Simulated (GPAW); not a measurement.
# Absorbed share and antireflection coating for a 20 nm film of cubic CsPbCl₃ on a transparent substrate

## Problem

A smooth film of cubic CsPbCl₃ lies on a thick transparent substrate and is lit from air at normal incidence. The designer of a thin photodetector needs to know how much of the light the film absorbs, and whether a sum over rays is good enough to find it. The dielectric function is computed, and the photon energy is chosen somewhat above the computed direct gap.

| quantity | symbol | value | unit | origin |
| --- | --- | --- | --- | --- |
| origin of the cell | $\text{cell}$ | measured (diffraction) | – | structure |
| k-point mesh of the calculation | $\mathbf{k}$ | 6×6×6 | – | setting of the run |
| Lorentzian broadening of the spectrum | $\eta$ | 0.1 | eV | setting of the run |
| least direct gap | $E_g^{dir}$ | 1.990 | eV | computed [1] |
| photon energy | $E$ | 2.547 | eV | chosen condition |
| ε₁ at that energy | $\varepsilon_1$ | 5.192 | – | computed [2] |
| ε₂ at that energy | $\varepsilon_2$ | 2.748 | – | computed [2] |
| film thickness | $d$ | 20 | nm | chosen condition |
| refractive index of the substrate | $n_s$ | 1.5 | – | chosen condition |

[1] Computed: GPAW 26.7.0, DFT, RPBE, plane-wave PAW (GPAW data sets), scalar-relativistic, bands on a dense mesh at fixed density.

[2] Computed: GPAW 26.7.0, DFT, RPBE, plane-wave PAW (GPAW data sets), scalar-relativistic, linear-response TDDFT, optical limit.

Constants: $hc$ = 1239.8 eV nm.

The starting structure was taken from the Crystallography Open Database. Light that reaches the substrate is assumed not to return.

(a) Find the refractive index, the extinction coefficient and the absorption depth at this photon energy.

(b) Find the absorbed share for a single pass, and for all passes added as intensities.

(c) Which quarter-wave coating would cancel the reflection of the front face, and how well does it work on an absorbing crystal?

(d) Add amplitudes in place of intensities. How much does interference change the absorbed share?

## Optical constants and absorption depth

In a cubic crystal ε is a scalar, so one complex index serves for every polarization. A plane wave $e^{i(2\pi Nz/\lambda-\omega t)}$ solves Maxwell's equations in the medium if $N^2=\varepsilon$. With $N=n+i\kappa$,

$$n^2-\kappa^2=\varepsilon_1,\qquad 2n\kappa=\varepsilon_2,\qquad n^2+\kappa^2=|\varepsilon| .$$

The first and third relations give $n$, and the second then gives $\kappa$:

$$|\varepsilon|=\sqrt{5.192^2+2.748^2}=5.874$$

$$n=\sqrt{\frac{|\varepsilon|+\varepsilon_1}{2}}=\sqrt{\frac{5.874+5.192}{2}}=2.352$$

$$\kappa=\frac{\varepsilon_2}{2n}=\frac{2.748}{2\times2.352}=0.5842$$

The wavelength in vacuum is

$$\lambda=\frac{hc}{E}=\frac{1239.8\ \text{eV nm}}{2.547\ \text{eV}}=486.8\ \text{nm}.$$

The intensity goes as the squared modulus of the field and so decays as $e^{-\alpha z}$, with

$$\alpha=\frac{4\pi\kappa}{\lambda}=\frac{4\pi\times0.5842}{486.8\ \text{nm}}\times10^{7}\ \frac{\text{nm}}{\text{cm}}=1.51\times10^{5}\ \text{cm}^{-1}.$$

The absorption depth $1/\alpha$ is about 66 nm, roughly three times the film thickness.

These constants belong to the computed crystal. The photon lies 0.557 eV above the computed direct gap, but semilocal functionals place the edge too low. Real CsPbCl₃ is nearly colourless and begins to absorb only in the violet, so a real film would let this blue-green light pass almost unabsorbed. The calculation also treats electron and hole as independent, and so lacks the exciton that sharpens the real edge. On a finite k-point mesh, ε at a single energy near the edge also depends on the sampling and the broadening. The absorbed shares below therefore illustrate a film lit above its edge; they do not predict the absorption of real CsPbCl₃ at this wavelength.

## Adding the passes as intensities

Continuity of the tangential fields at normal incidence gives Fresnel's reflectivity $R=|(N_1-N_2)/(N_1+N_2)|^2$. For the front face, against air,

$$R_1=\frac{(2.352-1)^2+0.5842^2}{(2.352+1)^2+0.5842^2}=\frac{2.169}{11.58}=0.187,$$

and for the back face, against the substrate,

$$R_2=\frac{(2.352-1.5)^2+0.5842^2}{(2.352+1.5)^2+0.5842^2}=\frac{1.067}{15.18}=0.0703 .$$

One pass through the film transmits

$$\tau=e^{-\alpha d}=\exp\!\left(-1.51\times10^{5}\ \text{cm}^{-1}\times20\times10^{-7}\ \text{cm}\right)=0.739 .$$

A share $1-R_1$ enters, and the first pass absorbs the fraction $1-\tau$ of it:

$$A_1=(1-R_1)(1-\tau)=(1-0.187)(1-0.739)=0.212 .$$

The back face returns $R_2\tau$ of the light that entered, and the second pass absorbs the fraction $1-\tau$ of that. Each further round trip repeats the pair with the factor $R_1R_2\tau^2$. The geometric series gives

$$A=\frac{(1-R_1)(1-\tau)(1+R_2\tau)}{1-R_1R_2\tau^2}=\frac{0.2232}{0.9928}=0.225 .$$

Two approximations enter here. The phases between the passes are dropped, and the forward and backward waves are taken to carry power independently, which is strictly true only without absorption.

## The quarter-wave coating

A lossless layer of index $n_c$ and thickness $\lambda/4n_c$ makes a medium of index $N$ reflect like one of index $n_c^2/N$. The reflection vanishes if this equals 1, the index of air. For weak absorption $N\approx n$, hence

$$n_c=\sqrt{n}=\sqrt{2.352}=1.53,\qquad d_c=\frac{\lambda}{4n_c}=\frac{486.8\ \text{nm}}{4\times1.53}=79.5\ \text{nm}.$$

Absorption spoils the cancellation slightly. With $n_c^2=n$ the remaining amplitude is $(N-n)/(N+n)=i\kappa/(2n+i\kappa)$, so the remaining reflectivity is $\kappa^2/(4n^2+\kappa^2)$, about 1.5 %. This holds for the face of a thick crystal. On the thin film the coating would have to be matched to film and substrate together.

## Adding the passes as amplitudes

The optical thickness of the film, counted in half wavelengths, is

$$\frac{2nd}{\lambda}=\frac{2\times2.352\times20\ \text{nm}}{486.8\ \text{nm}}=0.193 .$$

The film is thus much thinner than a wavelength, and if it is smooth its passes stay coherent even under broadband light. Let $r_1$ and $r_2$ be the amplitudes reflected at the two faces and $p=e^{4\pi iNd/\lambda}$ the factor of one round trip, with $|p|=\tau$. The same geometric series, now summed over amplitudes, is Airy's formula:

$$r=\frac{r_1+r_2p}{1+r_1r_2p},\qquad R=|r|^2,\qquad T=\frac{n_s|t_1t_2|^2|p|}{|1+r_1r_2p|^2},$$

with $t_1=1+r_1$ and $t_2=1+r_2$. The complex values follow from $N$, $n_s$, $d$ and $\lambda$. In the last row of the table the two columns hold $R$ and $T$, not a real and an imaginary part.

amplitudes for the coherent sum: r = (r₁ + r₂p)/(1 + r₁r₂p), with R = ∣r∣², T = n_s∣t₁t₂∣²∣p∣/∣1 + r₁r₂p∣², t₁ = 1 + r₁, t₂ = 1 + r₂ (from n, κ, d and λ above):

| quantity | real part | imaginary part |
| --- | --- | --- |
| r₁ = (1 − N)/(1 + N) | −0.421 | −0.101 |
| r₂ = (N − n_s)/(N + n_s) | 0.239 | 0.115 |
| p = exp(4πiNd/λ) | 0.258 | 0.693 |
| R and T of the film | 0.190 | 0.559 |

What is neither reflected nor transmitted is absorbed:

$$1-R-T=1-0.190-0.559=0.251 .$$

## What interference changes

| step | symbol | value | unit |
| --- | --- | --- | --- |
| wavelength | $\lambda$ | 486.8 | nm |
| modulus of ε | $∣\varepsilon∣$ | 5.874 | – |
| refractive index | $n$ | 2.352 | – |
| extinction coefficient | $\kappa$ | 0.5842 | – |
| absorption coefficient | $\alpha$ | 1.51×10⁵ | 1/cm |
| transmission of one pass | $\tau$ | 0.739 | – |
| reflectivity of the front face | $R_1$ | 0.187 | – |
| reflectivity of the back face | $R_2$ | 0.0703 | – |
| absorbed share, single pass | $A_1$ | 0.212 | – |
| absorbed share, all passes added as intensities | $A$ | 0.225 | – |
| index of the ideal coating | $n_c$ | 1.53 | – |
| its thickness | $d_c$ | 79.5 | nm |
| optical thickness of the film in half wavelengths | $2nd/\lambda$ | 0.193 | – |

| quantity | by hand | reference | unit | hand value less reference |
| --- | --- | --- | --- | --- |
| absorbed share, all passes | 0.225 | 0.251 (a) | – | −0.0260 (−10.4 %) |
| absorbed share, single pass | 0.212 | 0.251 (a) | – | −0.0390 (−15.5 %) |
| front-face reflectivity, against the reflectance of the whole film | 0.187 | 0.190 (a) | – | −0.0030 (−1.6 %) |

(a) Exact coherent solution for the same film (Airy's formula with the complex index).

The reference is the exact coherent solution for the same film with the same optical constants. It tests the ray sum and says nothing about the computed ε.

Interference raises the absorbed share from 0.225 to 0.251, so the ray sum is 10.4 % too low. With these optical constants the film absorbs about a quarter of the light. The ray sum is good enough for a first estimate, but a design that needs better accuracy must add amplitudes. The single-pass estimate falls short by 0.0390. Of this, 0.013 is recovered by counting the later passes, and the remaining 0.0260 comes from treating the waves as independent rays.

The reflected light shows where that remainder goes. In the ray sum, light returned by the back face adds $(1-R_1)^2R_2\tau^2/(1-R_1R_2\tau^2)$ to $R_1$, which brings the reflectance of the whole film to about 0.21. Airy's formula gives 0.190. This drop of roughly 0.02 accounts for most of the missing absorption, while the transmitted share is nearly the same in both sums.

The sign follows from the thickness. As $d\to0$, $p\to1$ and the reflections from the two faces largely cancel, leaving only that of the bare substrate. Near a quarter wave they add. At 0.193 half wavelengths the film is still on the side where interference lowers the reflectance. The close match between the front-face value 0.187 and the film's 0.190 is therefore an accident of this thickness: the front face alone omits the back-face light, and interference happens to remove nearly as much as that light would add.

Wall times in the study that this comes from, which may hold more runs than are used here (GPAW, RPBE, CsPbCl3, 5 atoms, cutoff 400 eV), all on 1 thread of Arm Neoverse V2, shared host:

| run | k-mesh | local-field cutoff | wall time |
| --- | --- | --- | --- |
| SCF | 4×4×4 | – | 13 s |
| states at fixed density | 6×6×6 | – | 2.9 min |
| dielectric function | 6×6×6 | 50 eV | 24 s |

Each time is that of one step. Some steps read the files of earlier runs, which need not all be listed here.
